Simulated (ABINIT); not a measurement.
Two runs on TaAgO3 (Pm-3m).

```xyz
5
Lattice="3.9994 0.0000 0.0000 0.0000 3.9994 0.0000 0.0000 0.0000 3.9994" Properties=species:S:1:pos:R:3 pbc="T T T"
Ta    0.0000    0.0000    0.0000
Ag    1.9997    1.9997    1.9997
O     0.0000    0.0000    1.9997
O     0.0000    1.9997    0.0000
O     1.9997    0.0000    0.0000
```

The cell and positions are those that the Materials Project relaxed with its own functionals (PBE, PBE+U or r2SCAN), kept fixed. Spin-orbit coupling is left out unless a run names it.

The first (ABINIT, G0W0 on PBEsol, norm-conserving files, 2×2×2 mesh, 51 bands, screening to 87.1 eV, Godby-Needs plasmon pole) moved the gap on the mesh from 1.59 eV to 2.45 eV.

Q: What gap does the second give (ABINIT, QSGW on PBEsol, norm-conserving files, 2×2×2 mesh, 51 bands, screening to 87.1 eV, Godby-Needs plasmon pole, carried to self-consistency)?

2.93 eV, that is +0.48 eV from the first. Updating levels and orbitals weakens the screening, and without vertex terms the gap overshoots.

The 2×2×2 mesh is coarse for this cell, which bears on the long-range parts of exchange and screening.

This is the ideal cubic cell; many perovskites, halides above all, are cubic only on average, and local tilts or off-centring can widen the gap.

Measured cost of this study's runs, whether or not they are used above (ABINIT, PBEsol, TaAgO3, 5 atoms, cutoff 37 Ha), all on 4 MPI ranks of Arm Neoverse V1, shared host:

| run | k-mesh | bands | screening cutoff | frequencies | runs | wall time |
| --- | --- | --- | --- | --- | --- | --- |
| SCF | 6×6×6 | – | – | – | 1 | 46 s |
| states at fixed density | 2×2×2 | 55 | – | – | 1 | 10 s |
| screening | 2×2×2 | 51 | 3.2 Ha | plasmon pole | 1 | 7.2 s |
| G0W0 self-energy | 2×2×2 | 51 | 3.2 Ha | plasmon pole | 1 | 5.6 s |
| QSGW self-energy, one cycle | 2×2×2 | 51 | 3.2 Ha | plasmon pole | 7 | 15 to 16 s each |
| screening, one cycle | 2×2×2 | 51 | 3.2 Ha | plasmon pole | 11 | 4.3 to 6.4 s each |

Each time is that of one step. Some steps read the files of earlier runs, which need not all be listed here.

[Paths, hosts, dates, memory and timing lines, banners, echoed tables and standing remarks are left out of the program output.]

[Logs are printed without paths, hosts, clocks, repeated set-up lines and the standing remarks that a program may print on its own settings, such as how far it seeks lower states.]

[Runs of the session that timed out or met a known fault of the program may be left out.]

[Hosts, paths, dates, database ids (printed as entryN), source tags and the programs' standing remarks are cut or masked in the printed files.]

[G0W0 gaps are taken among the corrected bands and points alone; a level outside them can change the order at an edge.]

[Where the unnamed code stands beside ABINIT at settings called matched, ABINIT's density can come from a denser mesh and the files from another edition; pairs whose starting gaps differed by over 0.03 eV were left out, so agreement reads better than it is.]
